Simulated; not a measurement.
# Angle-resolved view of bilayer PbSnS2, part 3 of 3

How far below the vacuum do the levels of bilayer PbSnS2 lie, and where along the normal do they sit? Spin–orbit coupling is left out of the bands unless a step names it.

DFT, LDA, plane-wave PAW, default files, scalar-relativistic.

So far, gap on the k-mesh (eV): step 2 (the crystal that the slab is cut from) 0.787.

## 4. Layer-resolved bands, DOS and potential (continued)

A(k,E), bottom over k along the path and E. Zero: valence-band maximum.

Values in eV⁻¹, 12 rows by 16 columns, each cell a mean:
```
0.44 0.54 0.84 1.02 1.03 0.95 0.75 0.56 0.56 1.23 1.60 1.60 1.47 1.20 1.07 0.49
1.08 1.09 1.48 1.37 1.23 1.37 1.20 1.42 1.53 1.22 1.02 1.28 1.36 1.28 1.26 1.23
1.31 1.45 0.95 0.55 0.60 0.95 1.38 1.07 0.94 1.13 0.69 0.19 0.23 0.80 0.90 1.11
1.11 0.64 0.33 0.39 0.41 0.33 0.54 0.89 0.92 0.29 0.07 0.05 0.05 0.10 0.69 1.15
0.16 0.16 0.12 0.11 0.10 0.11 0.17 0.25 0.22 0.11 0.06 0.05 0.05 0.06 0.10 0.15
0.80 0.70 0.61 0.59 0.60 0.68 0.86 1.05 1.15 0.74 0.43 0.37 0.37 0.40 0.52 0.76
1.56 1.39 1.27 1.20 1.20 1.33 1.48 1.57 1.25 1.08 0.84 0.73 0.73 0.77 1.21 1.50
1.36 1.38 1.23 1.07 1.07 1.26 1.26 1.07 1.27 1.15 1.11 0.64 0.64 1.19 1.30 1.47
0.41 0.60 0.82 0.94 0.93 0.65 0.45 0.38 0.41 1.02 1.04 1.31 1.35 1.30 1.04 0.41
0.05 0.08 0.24 0.44 0.45 0.26 0.09 0.05 0.05 0.15 0.70 1.05 1.01 0.49 0.09 0.05
0.03 0.07 0.31 0.44 0.43 0.41 0.19 0.07 0.06 0.07 0.09 0.11 0.10 0.06 0.04 0.03
0.12 0.36 0.23 0.17 0.19 0.13 0.28 0.37 0.37 0.37 0.37 0.38 0.36 0.25 0.13 0.09
```
Columns: k along the path (Å⁻¹) from 0 to 2.95; rows upwards: E (eV) from -7.14 to 4.66.

Peaks of A(k,E) at the labelled points: for each region the eleven nearest the zero at most, each over 6 % of that point's highest, and the highest may be left out; weight and spread sum the levels within three half widths or 0.3 eV, so near peaks share levels. Peaks of the spectral function, the first 40 of 167 rows:

| point | weight on | E (eV) | A (1/eV) | weight near the peak | rms spread of levels (eV) |
| --- | --- | --- | --- | --- | --- |
| X | total | -2.62 | 3.405 | 2 | 0.157 |
| X | total | -2.04 | 6.181 | 4 | 0.15 |
| X | total | -1.4 | 4.929 | 4 | 0.18 |
| X | total | -1.08 | 5.209 | 4 | 0.18 |
| X | total | -0.36 | 2.559 | 1 | 0 |
| X | total | 1.26 | 3.207 | 2 | 0.121 |
| X | total | 1.46 | 3.537 | 3 | 0.227 |
| X | total | 1.84 | 4.143 | 3 | 0.196 |
| X | total | 2.42 | 3.657 | 3 | 0.179 |
| X | total | 2.64 | 4.109 | 3 | 0.179 |
| X | total | 2.8 | 4.059 | 5 | 0.316 |
| X | top | -6.76 | 1.671 | 0.782 | 0 |
| X | top | -3.12 | 1.082 | 0.48 | 0.042 |
| X | top | -2.04 | 2.812 | 1.67 | 0.138 |
| X | top | -1.46 | 2.232 | 1.676 | 0.275 |
| X | top | -1.1 | 1.432 | 1.394 | 0.183 |
| X | top | -0.36 | 2.091 | 0.922 | 0 |
| X | top | 1.92 | 2.377 | 1.209 | 0.071 |
| X | top | 2.8 | 1.346 | 1.556 | 0.284 |
| X | top | 3.22 | 2.187 | 1.821 | 0.243 |
| X | top | 3.48 | 1.907 | 1.489 | 0.148 |
| X | middle | -3.1 | 1.267 | 0.568 | 0.041 |
| X | middle | -2.64 | 1.269 | 1.049 | 0.289 |
| X | middle | -2.32 | 1.076 | 1.265 | 0.289 |
| X | middle | -2.04 | 1.153 | 0.813 | 0.17 |
| X | middle | -1.34 | 1.204 | 1.194 | 0.166 |
| X | middle | -1.06 | 1.839 | 1.194 | 0.166 |
| X | middle | -0.38 | 0.246 | 0.052 | 0 |
| X | middle | 1.48 | 1.148 | 0.898 | 0.194 |
| X | middle | 1.78 | 1.185 | 0.891 | 0.178 |
| X | middle | 2.64 | 1.332 | 0.874 | 0.151 |
| X | middle | 2.78 | 1.291 | 1.297 | 0.271 |
| X | bottom | -3.12 | 2.047 | 0.952 | 0.042 |
| X | bottom | -2.62 | 1.373 | 0.771 | 0.156 |
| X | bottom | -2.08 | 2.268 | 1.515 | 0.152 |
| X | bottom | -1.34 | 1.839 | 1.41 | 0.156 |
| X | bottom | -1.1 | 1.961 | 1.41 | 0.156 |
| X | bottom | 1.24 | 2.167 | 1.22 | 0.109 |
| X | bottom | 1.76 | 1.029 | 0.656 | 0.172 |
| X | bottom | 2.4 | 2.079 | 1.39 | 0.183 |

The DOS has structure finer than the step of the table below, so its rows give means over 1 eV, whole bins alone (the curve runs from -23.0 to 4.44 eV). Peaks (eV: height): total -21.1: 40.8, -20.7: 41.3, -16.7: 38.3, -16.3: 37.2; S 3p -3.2: 4.31, -2.6: 5.51, -2.0: 5.99, -1.3: 5.65; S 3s -12.1: 6.36, -11.7: 4.74; Pb 6s -7.9: 3.27, -1.3: 0.676; Sn 5s -6.3: 2.19, -0.6: 1.02.

The DOS by E, zero at the valence-band maximum; means over each step; 7 of 9 lines; values in states/eV/cell:

| E (eV) | total | S 3p | S 3s | Pb 6s | Sn 5s | Sn 5p | Pb 6p |
| --- | --- | --- | --- | --- | --- | --- | --- |
| -22 | 0 | 0 | 0 | 0 | 0 | 0 | 0 |
| -21 | 18.9 | 0.0260 | 0.0189 | 5.3e-4 | 1.1e-4 | 0.00159 | 0.00334 |
| -20 | 1.09 | 0.00112 | 6.5e-4 | 4.9e-6 | 5.7e-6 | 7.7e-5 | 7.8e-5 |
| -19 | 0 | 0 | 0 | 0 | 0 | 0 | 0 |
| -18 | 0 | 0 | 0 | 0 | 0 | 0 | 0 |
| -17 | 9.63 | 0.0292 | 0.0540 | 5.6e-4 | 9.7e-4 | 0.00432 | 0.00430 |
| -16 | 10.4 | 0.0287 | 0.0429 | 4.3e-4 | 0.00231 | 0.00824 | 0.00341 |
| -15 | 0 | 0 | 0 | 0 | 0 | 0 | 0 |
| -14 | 0.142 | 0.00161 | 0.0899 | 0.0185 | 0.0170 | 0.00608 | 0.00854 |
| -13 | 2.30 | 0.0374 | 1.51 | 0.194 | 0.149 | 0.206 | 0.183 |
| -12 | 5.26 | 0.0424 | 4.12 | 0.143 | 0.128 | 0.358 | 0.356 |
| -11 | 0.297 | 0.00105 | 0.250 | 0.00372 | 0.00436 | 0.0189 | 0.0122 |
| -10 | 0 | 0 | 0 | 0 | 0 | 0 | 0 |
| -9 | 0.262 | 0.0586 | 0.0145 | 0.141 | 0.0319 | 0.00836 | 0.00681 |
| -8 | 3.49 | 0.687 | 0.241 | 2.14 | 0.282 | 0.0734 | 0.0522 |
| -7 | 1.87 | 0.539 | 0.144 | 0.277 | 0.822 | 0.0401 | 0.0381 |
| -6 | 2.09 | 0.591 | 0.258 | 0.127 | 1.02 | 0.0352 | 0.0509 |
| -5 | 0.710 | 0.291 | 0.0652 | 0.0376 | 0.133 | 0.0962 | 0.0819 |
| -4 | 3.76 | 2.26 | 0.0527 | 0.0627 | 0.0819 | 0.613 | 0.641 |
| -3 | 6.04 | 4.14 | 0.0769 | 0.0814 | 0.0769 | 0.771 | 0.826 |
| -2 | 6.43 | 4.85 | 0.0649 | 0.135 | 0.122 | 0.575 | 0.592 |
| -1 | 5.86 | 3.90 | 0.0594 | 0.369 | 0.472 | 0.531 | 0.435 |
| 0 | 1.48 | 0.877 | 0.0191 | 0.0324 | 0.267 | 0.207 | 0.0594 |
| 1 | 0.506 | 0.0736 | 0.0582 | 0.0135 | 0.00812 | 0.145 | 0.186 |
| 2 | 4.59 | 0.656 | 0.367 | 0.0816 | 0.114 | 1.33 | 1.81 |
| 3 | 6.35 | 1.25 | 0.202 | 0.0520 | 0.0936 | 2.06 | 2.10 |

Simulated valence spectra by photon energy, shown to 13 eV, since a deeper line would dwarf them at some energies; the 100 % can be that line's tail at the edge; this run's widths, added to any smearing of the DOS itself: Gaussian 0.2 eV, Lorentzian 0.2 eV plus 0.08 an eV of depth. The intensity by binding energy, zero at the valence-band maximum; values in % of the maximum within 13 eV:

| binding energy (eV) | 21.2 eV | 150 eV | 1486.7 eV | 2150 eV | 9251.7 eV |
| --- | --- | --- | --- | --- | --- |
| -1 | 2.81 | 3.25 | 4.54 | 4.30 | 4.08 |
| 0 | 20.1 | 22.5 | 16.1 | 14.9 | 18.1 |
| 1 | 77.0 | 76.6 | 47.7 | 43.2 | 55.6 |
| 2 | 97.2 | 93.0 | 51.7 | 44.4 | 43.6 |
| 3 | 80.0 | 71.8 | 45.2 | 40.1 | 42.0 |
| 4 | 50.0 | 42.5 | 33.5 | 31.1 | 36.1 |
| 5 | 12.5 | 14.5 | 18.7 | 18.4 | 24.1 |
| 6 | 13.6 | 23.9 | 34.1 | 35.0 | 55.4 |
| 7 | 12.9 | 20.2 | 34.5 | 36.1 | 62.1 |
| 8 | 15.6 | 19.2 | 40.9 | 44.2 | 88.8 |
| 9 | 4.79 | 8.86 | 23.7 | 24.5 | 34.8 |
| 10 | 1.54 | 8.68 | 25.2 | 25.4 | 25.7 |
| 11 | - | 21.9 | 48.1 | 47.9 | 46.0 |
| 12 | - | 49.3 | 99.6 | 99.4 | 99.1 |

Maxima picked by a test of local sharpness, so broad peaks and shoulders can be missing; peaks within 0.45 eV of a curve's cut are left out. Valence peaks, by row:

| photon energy (eV) | binding energy (eV) | height (% of the maximum within 13 eV) | main shell | its share (%) |
| --- | --- | --- | --- | --- |
| 21.2 | 7.939 | 15.7 | S 3p | 56.25 |
| 21.2 | 6.389 | 16.79 | S 3p | 81.57 |
| 21.2 | 2.589 | 94.8 | S 3p | 79.73 |
| 21.2 | 1.939 | 97.44 | S 3p | 83.94 |
| 21.2 | 1.439 | 100 | S 3p | 84.74 |
| 21.2 | 0.589 | 67.58 | S 3p | 82.38 |
| 150 | 20.74 | 70.08 | Sn 4d | 94.93 |
| 150 | 16.39 | 93.23 | Pb 5d | 93.94 |
| 150 | 11.94 | 49.68 | S 3s | 86.62 |
| 150 | 7.889 | 19.48 | S 3p | 47.9 |
| 150 | 6.339 | 29.55 | S 3p | 52.05 |
| 150 | 2.539 | 88.33 | S 3p | 93.03 |
| 150 | 1.489 | 100 | S 3p | 94.14 |
| 150 | 0.539 | 70.84 | S 3p | 87.61 |
| 1487 | 20.79 | 667.5 | Sn 4d | 96.59 |
| 1487 | 16.44 | 707.1 | Pb 5d | 95.29 |
| 1487 | 12.09 | 100 | S 3s | 58.96 |
| 1487 | 7.939 | 41.08 | Pb 6s | 38.97 |
| 1487 | 6.389 | 41.68 | Sn 5s | 44.34 |
| 1487 | 2.589 | 51.56 | S 3p | 53.51 |
| 1487 | 1.989 | 51.8 | S 3p | 57.72 |
| 1487 | 1.289 | 55.56 | S 3p | 53.03 |
| 1487 | 0.589 | 47.41 | S 3p | 41.87 |
| 2150 | 20.79 | 532.2 | Sn 4d | 95.22 |
| 2150 | 16.44 | 783.2 | Pb 5d | 96.58 |
| 2150 | 12.09 | 100 | S 3s | 56.71 |
| 2150 | 7.939 | 44.42 | Pb 6s | 44.68 |
| 2150 | 6.389 | 42.96 | Sn 5s | 48.27 |
| 2150 | 2.589 | 45.06 | S 3p | 42.21 |
| 2150 | 2.039 | 44.51 | S 3p | 45.97 |
| 2150 | 1.239 | 49.44 | S 3p | 40.14 |
| 2150 | 0.589 | 43.89 | S 3p | 31.05 |
| 9252 | 20.79 | 169.8 | Sn 4d | 85.61 |
| 9252 | 16.49 | 727.3 | Pb 5d | 98.55 |
| 9252 | 12.09 | 100 | S 3s | 53.89 |
| 9252 | 7.939 | 89.27 | Pb 6s | 69.12 |
| 9252 | 6.439 | 70.92 | Sn 5s | 62.34 |
| 9252 | 2.639 | 45.64 | Pb 6p | 34.75 |
| 9252 | 1.189 | 61.28 | Pb 6s | 30.61 |
| 9252 | 0.589 | 58.28 | Sn 5s | 48.48 |

From the valence-band maximum. Table of planar mean, electrostatic potential by z:

| z (Å) | planar mean, electrostatic potential (eV) |
| --- | --- |
| 0.0 | 4.74 |
| 0.5 | 4.54 |
| 1.0 | 4.33 |
| 1.5 | 4.24 |
| 2.0 | 4.24 |
| 2.5 | 4.24 |
| 3.0 | 4.24 |
| 3.5 | 4.24 |
| 4.0 | 4.24 |
| 4.5 | 4.24 |
| 5.0 | 4.23 |
| 5.5 | 4.19 |
| 6.0 | 4.05 |
| 6.5 | 3.45 |
| 7.0 | 0.715 |
| 7.5 | -6.27 |
| 8.0 | -10.2 |
| 8.5 | -7.64 |
| 9.0 | 0.655 |
| 9.5 | 1.86 |
| 10.0 | -3.86 |
| 10.5 | -5.20 |
| 11.0 | -3.46 |
| 11.5 | -0.253 |
| 12.0 | 2.03 |
| 12.5 | -2.04 |
| 13.0 | -8.47 |
| 13.5 | -9.70 |
| 14.0 | -3.75 |
| 14.5 | 2.36 |
| 15.0 | 0.736 |
| 15.5 | -4.98 |
| 16.0 | -4.06 |
| 16.5 | -2.00 |
| 17.0 | 2.43 |
| 17.5 | 4.53 |
| 18.0 | 5.05 |
| 18.5 | 5.17 |
| 19.0 | 5.20 |
| 19.5 | 5.21 |
| 20.0 | 5.21 |
| 20.5 | 5.21 |
| 21.0 | 5.21 |
| 21.5 | 5.21 |
| 22.0 | 5.21 |
| 22.5 | 5.21 |
| 23.0 | 5.08 |
| 23.5 | 4.88 |

The intensity has structure finer than the step of the table below, so its rows give means over 2 eV, whole bins alone (the curve runs from -23.0 to 1.44 eV). Peaks (eV: height): S K-beta -1.9: 100.0; S K-beta, E along x -1.8: 106; S K-beta, E along y -1.8: 97.6; S K-beta, E along z -2.1: 98.3; S L2,3 -12.0: 99.8.

Shapes are the site's partial DOS without matrix elements, which overweights lines from ligand s bands. Intensity against emission energy less the core level's binding energy, zero at the valence-band maximum; means over each step; values in % of the unpolarised maximum:

| emission energy less the core level's binding energy (eV) | S K-beta | S K-beta, E along x | S K-beta, E along y | S K-beta, E along z | S L2,3 |
| --- | --- | --- | --- | --- | --- |
| -20 | 0.369 | 0.368 | 0.348 | 0.393 | 0.943 |
| -18 | 0.482 | 0.466 | 0.461 | 0.519 | 1.80 |
| -16 | 0.749 | 0.723 | 0.713 | 0.811 | 4.34 |
| -14 | 0.870 | 0.842 | 0.833 | 0.934 | 21.5 |
| -12 | 1.46 | 1.40 | 1.39 | 1.58 | 75.7 |
| -10 | 2.65 | 2.58 | 2.58 | 2.79 | 12.4 |
| -8 | 10.6 | 11.2 | 9.35 | 11.3 | 8.04 |
| -6 | 15.2 | 15.7 | 14.1 | 15.7 | 8.28 |
| -4 | 48.7 | 49.5 | 50.4 | 46.2 | 3.09 |
| -2 | 93.6 | 95.0 | 94.0 | 91.7 | 3.34 |
| 0 | 34.6 | 28.0 | 37.1 | 38.6 | 1.31 |

Window up to 4.4 eV. Shell moments, by row:

| element | shell | occupied states an atom | centre of occupied part (eV) | rms width of occupied part (eV) | centre up to the window's top (eV) | rms width up to the window's top (eV) |
| --- | --- | --- | --- | --- | --- | --- |
| Sn | 5s | 1.806 | -5.613 | 3.301 | -5.014 | 3.846 |
| Sn | 5p | 1.776 | -4.382 | 3.946 | 0.1266 | 4.456 |
| Sn | 4d | 9.996 | -20.81 | 0.7365 | -20.8 | 0.8167 |
| S | 3s | 1.769 | -11.36 | 2.614 | -10.05 | 4.754 |
| S | 3p | 4.59 | -2.859 | 2.21 | -1.929 | 2.999 |
| Pb | 6s | 1.883 | -7.183 | 3.018 | -6.743 | 3.578 |
| Pb | 6p | 1.677 | -4.552 | 3.842 | 0.2564 | 4.34 |
| Pb | 5d | 9.993 | -16.42 | 0.8331 | -16.41 | 0.9278 |

The broadened DOS, unweighted empty DOS by E, zero at the valence-band maximum; read off at these points:

E (eV), broadened DOS, unweighted empty DOS (states/eV/cell) and a bar:
```
    -0.96       0.00 
    -0.76       0.00 
    -0.46       0.00 
    -0.26       0.00 
    -0.06       0.00 
     0.04       0.00 
     0.14       0.00 
     0.44       0.00 
     0.64       0.02 
     0.84       0.14 #
     1.14       0.72 ###
     1.34       1.58 ######
     1.54       2.95 ###########
     1.74       4.23 ################
     2.04       4.54 #################
     2.24       4.66 ##################
     2.44       5.09 ###################
     2.74       5.32 ####################
     2.94       5.68 ######################
     3.14       6.61 #########################
     3.34       7.65 #############################
     3.44       7.86 ##############################
     3.64       7.46 ############################
     3.84       6.45 #########################
```

Recipe: projected DOS times atomic cross section and asymmetry factor (unpolarised light, 60° from the beam), occupied states only, Fermi edge at 77 K, a Lorentzian width of 0.2 eV growing by 0.08 eV per eV of binding energy, and a resolution of 0.2 eV. Each atom is damped by exp[−depth/(λ cos θ)], θ = 0° from the normal, λ from the universal curve. Curves are cut 10 eV under the photon energy, above any shell that the free atom's threshold puts out of reach, or at the lower edge of the window: 10.7 eV at 21.2 eV, 23 eV at 150 eV, 23 eV at 1486.7 eV, 23 eV at 2150 eV and 23 eV at 9251.7 eV. Matrix elements of the solid and inelastic losses aren't modelled, nor non-dipole terms, which matter above 3 keV.

How the area divides among the shells (%):

| shell | 21.2 eV | 150 eV | 1486.7 eV | 2150 eV | 9251.7 eV |
| --- | --- | --- | --- | --- | --- |
| Sn 5s | 0.1 | 2.6 | 1.5 | 1.8 | 5.3 |
| Sn 5p | 8.6 | 0.9 | 0.9 | 1.0 | 1.5 |
| Sn 4d | 0.0 | 20.8 | 47.0 | 39.0 | 15.1 |
| S 3s | 0.0 | 13.8 | 4.5 | 4.5 | 5.8 |
| S 3p | 78.3 | 37.4 | 2.9 | 2.1 | 0.7 |
| Pb 6s | 3.4 | 0.8 | 1.1 | 1.4 | 5.9 |
| Pb 6p | 9.6 | 0.4 | 0.6 | 0.7 | 2.5 |
| Pb 5d | 0.0 | 23.2 | 41.6 | 49.4 | 63.2 |

Cross sections used, in Mb an electron:

| shell | 21.2 eV | 150 eV | 1486.7 eV | 2150 eV | 9251.7 eV |
| --- | --- | --- | --- | --- | --- |
| Sn 5s | 0.0091 | 0.020 | 6.1e-4 | 3.2e-4 | 1.8e-5 |
| Sn 5p | 0.64 | 0.0077 | 3.7e-4 | 1.8e-4 | 5.4e-6 |
| Sn 4d | - | 0.036 | 0.0037 | 0.0013 | 1.0e-5 |
| S 3s | - | 0.067 | 9.8e-4 | 4.3e-4 | 1.0e-5 |
| S 3p | 1.1 | 0.071 | 2.5e-4 | 8.0e-5 | 5.0e-7 |
| Pb 6s | 0.31 | 0.010 | 4.9e-4 | 2.7e-4 | 2.0e-5 |
| Pb 6p | 0.99 | 0.0060 | 2.8e-4 | 1.6e-4 | 9.6e-6 |
| Pb 5d | - | 0.051 | 0.0037 | 0.0018 | 4.3e-5 |

Regions along c: top from 13.3 to 20.0 Å, middle from 10.5 to 13.3 Å, bottom from 3.9 to 10.5 Å. The top region's edge passes close to a layer, so the weights are only a guide.

States with weight above 0.08 nearest the zero at X of the zone, within the window kept, -7.4 to 4.7 eV (levels that the program groups as degenerate share a row):

| E (eV) | weight, total | weight, top | weight, middle | weight, bottom |
| --- | --- | --- | --- | --- |
| -1.91 | 1.00 | 0.28 | 0.26 | 0.46 |
| -1.47 | 1.00 | 0.74 | 0.14 | 0.12 |
| -1.35 | 1.00 | 0.20 | 0.27 | 0.54 |
| -1.09 | 1.00 | 0.28 | 0.24 | 0.47 |
| -1.04 | 1.00 | 0.18 | 0.54 | 0.28 |
| -0.35 | 1.00 | 0.92 | 0.05 | 0.03 |
| 1.22 | 1.00 | 0.03 | 0.10 | 0.87 |
| 1.46 | 1.00 | 0.24 | 0.40 | 0.35 |
| 1.78 | 1.00 | 0.35 | 0.39 | 0.26 |
| 1.93 | 1.00 | 0.86 | 0.10 | 0.04 |

States with weight above 0.08 nearest the zero at Γ of the zone, within the window kept, -7.4 to 4.7 eV (levels that the program groups as degenerate share a row):

| E (eV) | weight, total | weight, top | weight, middle | weight, bottom |
| --- | --- | --- | --- | --- |
| -2.78 | 1.00 | 0.68 | 0.16 | 0.17 |
| -2.63 | 1.00 | 0.44 | 0.18 | 0.38 |
| -2.05 | 1.00 | 0.17 | 0.17 | 0.66 |
| -1.79 | 1.00 | 0.23 | 0.29 | 0.47 |
| -1.56 | 1.00 | 0.64 | 0.25 | 0.12 |
| -1.54 | 1.00 | 0.66 | 0.20 | 0.14 |
| -0.70 | 1.00 | 0.07 | 0.36 | 0.57 |
| -0.46 | 1.00 | 0.67 | 0.29 | 0.03 |
| 1.63 | 1.00 | 0.26 | 0.17 | 0.57 |
| 2.60 | 1.00 | 0.11 | 0.41 | 0.48 |

States with weight above 0.08 nearest the zero at Y of the zone, within the window kept, -7.4 to 4.7 eV (levels that the program groups as degenerate share a row):

| E (eV) | weight, total | weight, top | weight, middle | weight, bottom |
| --- | --- | --- | --- | --- |
| -1.85 | 1.00 | 0.32 | 0.02 | 0.67 |
| -1.66 | 1.00 | 0.52 | 0.23 | 0.26 |
| -1.60 | 1.00 | 0.61 | 0.33 | 0.06 |
| -1.01 | 1.00 | 0.15 | 0.10 | 0.75 |
| -0.64 | 1.00 | 0.49 | 0.31 | 0.20 |
| -0.53 | 1.00 | 0.25 | 0.41 | 0.34 |
| 0.00 | 1.00 | 0.77 | 0.13 | 0.11 |
| 1.30 | 1.00 | 0.19 | 0.43 | 0.38 |
| 1.52 | 1.00 | 0.09 | 0.15 | 0.77 |
| 1.85 | 1.00 | 0.83 | 0.11 | 0.05 |

States with weight above 0.08 nearest the zero at S of the zone, within the window kept, -7.4 to 4.7 eV (levels that the program groups as degenerate share a row):

| E (eV) | weight, total | weight, top | weight, middle | weight, bottom |
| --- | --- | --- | --- | --- |
| -3.17 | 1.00 | 0.60 | 0.20 | 0.20 |
| -3.02 | 1.00 | 0.59 | 0.18 | 0.23 |
| -1.91 | 1.00 | 0.23 | 0.32 | 0.45 |
| -1.71 | 1.00 | 0.40 | 0.31 | 0.28 |
| -1.23 | 1.00 | 0.63 | 0.23 | 0.14 |
| -1.03 | 1.00 | 0.40 | 0.29 | 0.31 |
| 3.08 | 1.00 | 0.11 | 0.21 | 0.68 |
| 3.32 | 1.00 | 0.32 | 0.27 | 0.42 |
| 3.41 | 1.00 | 0.40 | 0.34 | 0.27 |
| 3.44 | 1.00 | 0.51 | 0.26 | 0.23 |

The largest force component on a free atom is 0.107 eV/Å. The relaxation held a dispersion term that this run leaves out, so the two needn't agree; the term doesn't enter the levels.

## 5. Summary of results

- ionisation potential: 5.21 eV (upper face; lower face 4.24 eV)
- electron affinity (Kohn–Sham): 4.12 eV (slab's lowest empty level against the upper vacuum)

What this shows: The valence top of bilayer PbSnS2 lies 5.21 eV (upper face; lower face 4.24 eV) below the vacuum and the lowest empty level 4.12 eV below the vacuum of the upper face. The gap on the path is indirect, from a point between Γ and Y to a point between X and Γ. The scalar-relativistic gap is 0.31 eV wider than in the crystal as given, the usual direction, since the bands that disperse along the stacking narrow in few sheets; relaxation of the sheet may add to it. At 21.2 eV the valence spectrum has its highest listed peaks within 10.2 eV at 0.6 eV (S 3p), 1.4 eV (S 3p), 1.9 eV (S 3p) and 2.6 eV (S 3p). At 1486.7 eV the valence spectrum has its highest listed peaks within 13 eV at 0.6 eV (mixed, S 3p leading), 1.3 eV (S 3p), 2.0 eV (S 3p), 2.6 eV (S 3p) and 12.1 eV (S 3s), and the deeper Pb 5d line at 16.4 eV is higher still (without the spin–orbit splitting that a measurement shows). The shell named is the one with most of the intensity, cross sections included, not always the one with most states there. The structure comes from a computed Materials Project entry, not from a measurement. The in-plane lattice is the parent's, not this functional's own, and band edges are sensitive to such strain. Where the k-mesh misses a band edge that the path finds, ionisation potential and affinity are moved to the path's edges (step: bands). Semilocal functionals put filled localised shells such as Sn 4d too near the top of the filled states. Spin–orbit coupling is left out, which matters for the heavy atoms here. The affinity uses the Kohn–Sham gap, which is too small, so the true affinity is lower and the true ionisation potential usually higher.

What the underlying runs cost (SnPbS2, 8 atoms, cutoff 420 eV), all on 4 threads of Arm Neoverse V2, shared host:

| run | level | k-mesh | dense mesh | wall time |
| --- | --- | --- | --- | --- |
| SCF, fields at the nuclei and DOS | LDA | 8×6×4 | 10×10×4 | 47 s |
| relaxation of atoms | LDA+D3(BJ) | 6×6×1 | – | 49 s |
| SCF, states at listed k-points, fields at the nuclei and DOS | LDA | 6×6×1 | – | 46 s |

[Logs are printed without paths, hosts, clocks, repeated set-up lines and the standing remarks that a program may print on its own settings, such as how far it seeks lower states.]

[Hosts, paths, dates, database ids (printed as entryN), source tags and the programs' standing remarks are cut or masked in the printed files.]

[Maps of the electrostatic potential energy from the program leave out the sawtooth potential of an applied field or a dipole correction, so their vacuum need not be flat; work functions include it.]
